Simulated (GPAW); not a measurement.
# Cost against accuracy in the optics of GaP

How far do the settings move the optical read-outs of GaP?

Program: GPAW 26.7.0. Level of theory: DFT, PBE, plane-wave PAW (GPAW data sets), scalar-relativistic, RPA, optical limit. Results are calculated unless marked as measured.

This is a report of a sequence of runs, with most program output left out.

### Step 1. The starting structure

It takes space group F-43m (No. 216, cubic). The conventional cell has a = 5.451 Å, b = 5.451 Å, c = 5.451 Å, α = 90.00°, β = 90.00°, γ = 90.00°. Ga has 4 P at 2.36 Å nearest. Nearest to P lie 4 Ga at 2.36 Å. Farther neighbours are not listed.

### Step 2. Ground state

First the ground state: is it a metal or has it a gap?

This step: DFT, PBE, plane-wave PAW (GPAW data sets), scalar-relativistic, ground state (GPAW 26.7.0).

Input file gs.py:

```python
from ase import Atoms
from ase.dft.bandgap import bandgap
from gpaw import GPAW, PW, FermiDirac

atoms = Atoms(['Ga', 'P'],
              cell=[[0.000000000000, 2.725250000000, 2.725250000000],
                    [2.725250000000, 0.000000000000, 2.725250000000],
                    [2.725250000000, 2.725250000000, 0.000000000000]],
              scaled_positions=[[0.000000000000, 0.000000000000, 0.000000000000],
                                [0.750000000000, 0.750000000000, 0.750000000000]],
              pbc=[True, True, True])
atoms.calc = GPAW(mode=PW(500), xc='PBE', kpts={'size': (7, 7, 7), 'gamma': True},
                  occupations=FermiDirac(0.05), maxiter=150, txt='gs.txt')
print('energy (eV)', atoms.get_potential_energy())
print('Fermi level (eV)', atoms.calc.get_fermi_level())
print('valence electrons', atoms.calc.get_number_of_electrons())
print('gap (eV)', bandgap(atoms.calc, output=None)[0])
print('direct gap (eV)', bandgap(atoms.calc, direct=True, output=None)[0])
atoms.calc.write('gs.gpw')
```

On the command line:

```sh
> OMP_NUM_THREADS=1 python gs.py
```

Run time: 2.7 s. Hardware: 1 thread of Arm Neoverse V2, shared host; peak memory 0.13 GiB.

Numbers from this step:

```
energy                 : -9.033 eV
Fermi energy           : 5.742 eV
gap on the k-mesh      : 1.613 eV
direct gap on the mesh : 1.894 eV
electrons              : 8
```

There is a gap, 1.61 eV on this mesh (points off the mesh can give less), so no carriers' term is needed.

### Step 3. Bands for the response

At the fixed density, many empty bands are solved on the mesh of the response, since the spectrum sums over them.

This step: DFT, PBE, plane-wave PAW (GPAW data sets), scalar-relativistic, bands at fixed density (GPAW 26.7.0).

Input file nscf.py:

```python
from ase.dft.bandgap import bandgap
from gpaw import GPAW, FermiDirac

calc = GPAW('gs.gpw').fixed_density(kpts={'size': (11, 11, 11), 'gamma': True}, nbands=32, convergence={'bands': 26},
                                    occupations=FermiDirac(0.001), txt='nscf.txt')
print('gap (eV)', bandgap(calc, output=None)[0])
print('direct gap (eV)', bandgap(calc, direct=True, output=None)[0])
print('top band over the Fermi level (eV)', min(calc.get_eigenvalues(kpt=k)[25] for k in range(len(calc.get_ibz_k_points()))) - calc.get_fermi_level())
calc.write('full.gpw', mode='all')
```

On the command line:

```sh
> OMP_NUM_THREADS=1 python nscf.py
```

It took 18 s on 1 thread; peak memory 0.17 GiB.

This step gave:

- gap on the k-mesh: 1.626 eV

### Step 4. Dielectric function, RPA

Local fields let the induced charge screen the field inside the cell, which as a rule lowers ε, most along directions where the density is uneven.

This step: DFT, PBE, plane-wave PAW (GPAW data sets), scalar-relativistic, RPA, optical limit (GPAW 26.7.0).

Input file df.py:

```python
from gpaw.response.df import DielectricFunction

df = DielectricFunction('full.gpw', frequencies={'type': 'nonlinear', 'domega0': 0.03, 'omega2': 8},
                        ecut=60,
                        eta=0.2,
                        nbands=26,
                        txt='df.txt')
for direction in ['x']:
    df.get_dielectric_function(xc='RPA', direction=direction, filename=f'df_{direction}.csv')
```

On the command line:

```sh
> OMP_NUM_THREADS=1 python df.py
```

It took 3.3 s on 1 thread; peak memory 0.25 GiB.

Numbers from this step:

```
electronic dielectric constant ε∞, mean over x, y and z (by symmetry where fewer were run) : 9.552
main peak of Im epsilon, first axis                                                        : 4.463 eV
centre of weight of the strongest loss peak in the window                                  : 17.27 eV
```

The Im ε, E ∥ x has structure finer than the step of the table below, so its rows give means over 1 eV, whole bins alone (the curve runs from 0 to 21.9 eV). Peaks (eV: height): 4.5: 22.3, 5.3: 15.2.

Values under the direct gap are tails of Lorentzian lines. Table of Im ε, E ∥ x by photon energy; means over each step:

| photon energy (eV) | Im ε, E ∥ x |
| --- | --- |
| 1 | 0.279 |
| 2 | 1.60 |
| 3 | 7.70 |
| 4 | 14.4 |
| 5 | 14.1 |
| 6 | 8.49 |
| 7 | 5.00 |
| 8 | 3.06 |
| 9 | 2.12 |
| 10 | 1.71 |
| 11 | 1.23 |
| 12 | 0.882 |
| 13 | 0.638 |
| 14 | 0.491 |
| 15 | 0.413 |
| 16 | 0.338 |
| 17 | 0.296 |
| 18 | 0.311 |
| 19 | 0.199 |
| 20 | 0.168 |
| 21 | 0.135 |

### Step 5. ALDA kernel

The adiabatic LDA kernel adds short-range exchange and correlation to the response; in crystals it binds no excitons.

This step: DFT, PBE, plane-wave PAW (GPAW data sets), scalar-relativistic, linear-response TDDFT with the ALDA kernel, optical limit (GPAW 26.7.0).

Edit df.py of step 4 so:

```diff
@@ -8,2 +8,2 @@
 for direction in ['x']:
-    df.get_dielectric_function(xc='RPA', direction=direction, filename=f'df_{direction}.csv')
+    df.get_dielectric_function(xc='ALDA', direction=direction, filename=f'df_{direction}.csv')
```

On the command line:

```sh
> OMP_NUM_THREADS=1 python df.py
```

Run time: 4.2 s. Hardware: 1 thread; peak memory 0.47 GiB.

Read-outs, printed or worked out from the files:

```
electronic dielectric constant ε∞, mean over x, y and z (by symmetry where fewer were run) : 10.15
main peak of Im epsilon, first axis                                                        : 4.433 eV
centre of weight of the strongest loss peak in the window                                  : 17.43 eV
```

The Im ε has structure finer than the step of the table below, so its rows give means over 0.5 eV, whole bins alone (the curve runs from 0 to 21.9 eV). Peaks (eV: height): base run 4.47: 22.3, 5.32: 15.2; ALDA kernel 4.42: 24.3, 5.27: 15.9.

The runs together. The Im ε by photon energy; means over each step:

| photon energy (eV) | base run | ALDA kernel |
| --- | --- | --- |
| 0.5 | 0.111 | 0.122 |
| 1.0 | 0.261 | 0.287 |
| 1.5 | 0.603 | 0.661 |
| 2.0 | 1.43 | 1.57 |
| 2.5 | 4.10 | 4.58 |
| 3.0 | 8.19 | 9.13 |
| 3.5 | 9.72 | 11.1 |
| 4.0 | 13.2 | 15.3 |
| 4.5 | 19.0 | 20.5 |
| 5.0 | 12.2 | 13.1 |
| 5.5 | 13.2 | 13.1 |
| 6.0 | 8.25 | 7.96 |
| 6.5 | 5.65 | 5.64 |
| 7.0 | 5.03 | 4.99 |
| 7.5 | 4.01 | 3.82 |
| 8.0 | 2.95 | 2.83 |
| 8.5 | 2.56 | 2.47 |
| 9.0 | 2.02 | 1.99 |
| 9.5 | 2.06 | 2.03 |
| 10.0 | 1.67 | 1.60 |
| 10.5 | 1.46 | 1.43 |
| 11.0 | 1.24 | 1.17 |
| 11.5 | 0.959 | 0.918 |
| 12.0 | 0.900 | 0.843 |
| 12.5 | 0.711 | 0.663 |
| 13.0 | 0.656 | 0.614 |
| 13.5 | 0.562 | 0.527 |
| 14.0 | 0.486 | 0.454 |
| 14.5 | 0.432 | 0.405 |
| 15.0 | 0.414 | 0.392 |
| 15.5 | 0.393 | 0.365 |
| 16.0 | 0.330 | 0.307 |
| 16.5 | 0.319 | 0.304 |
| 17.0 | 0.290 | 0.265 |
| 17.5 | 0.289 | 0.269 |
| 18.0 | 0.324 | 0.277 |
| 18.5 | 0.275 | 0.219 |
| 19.0 | 0.190 | 0.152 |
| 19.5 | 0.160 | 0.137 |
| 20.0 | 0.175 | 0.149 |
| 20.5 | 0.149 | 0.124 |
| 21.0 | 0.132 | 0.115 |
| 21.5 | 0.131 | 0.111 |

ε∞ goes from 9.55 to 10.2, the main peak goes from 4.46 to 4.43 eV and the centre of weight of the strongest loss peak goes from 17.3 to 17.4 eV, at about the same cost with the bands' step included (this step alone took 4.2 s, against 3.3 s).

### Step 6. Outcome

| Property | Result |
| --- | --- |
| electronic dielectric constant ε∞, mean over x, y and z (by symmetry where fewer were run) (RPA) | 9.55 |
| main peak of Im epsilon, first axis | 4.46 eV |
| centre of weight of the strongest loss peak in the window, first axis | 17.3 eV |

ε∞ moves in “ALDA kernel” (+6 %). On the mesh the gap is 1.63 eV and the least direct gap 1.89 eV, so on this mesh the band edges lie at different points. In the base spectrum excitons and phonon-assisted transitions are missing; PBE gaps are as a rule too small, which pulls the onset down and ε∞ up. The sum runs over mesh points, so small or evenly spaced maxima can still be ripples of the mesh.

[Machine, clock and banner lines and Python warnings are left out of the logs.]

[Logs are printed without paths, hosts, clocks, repeated set-up lines and the standing remarks that a program may print on its own settings, such as how far it seeks lower states.]

[Hosts, paths, dates, database ids (printed as entryN), source tags and the programs' standing remarks are cut or masked in the printed files.]
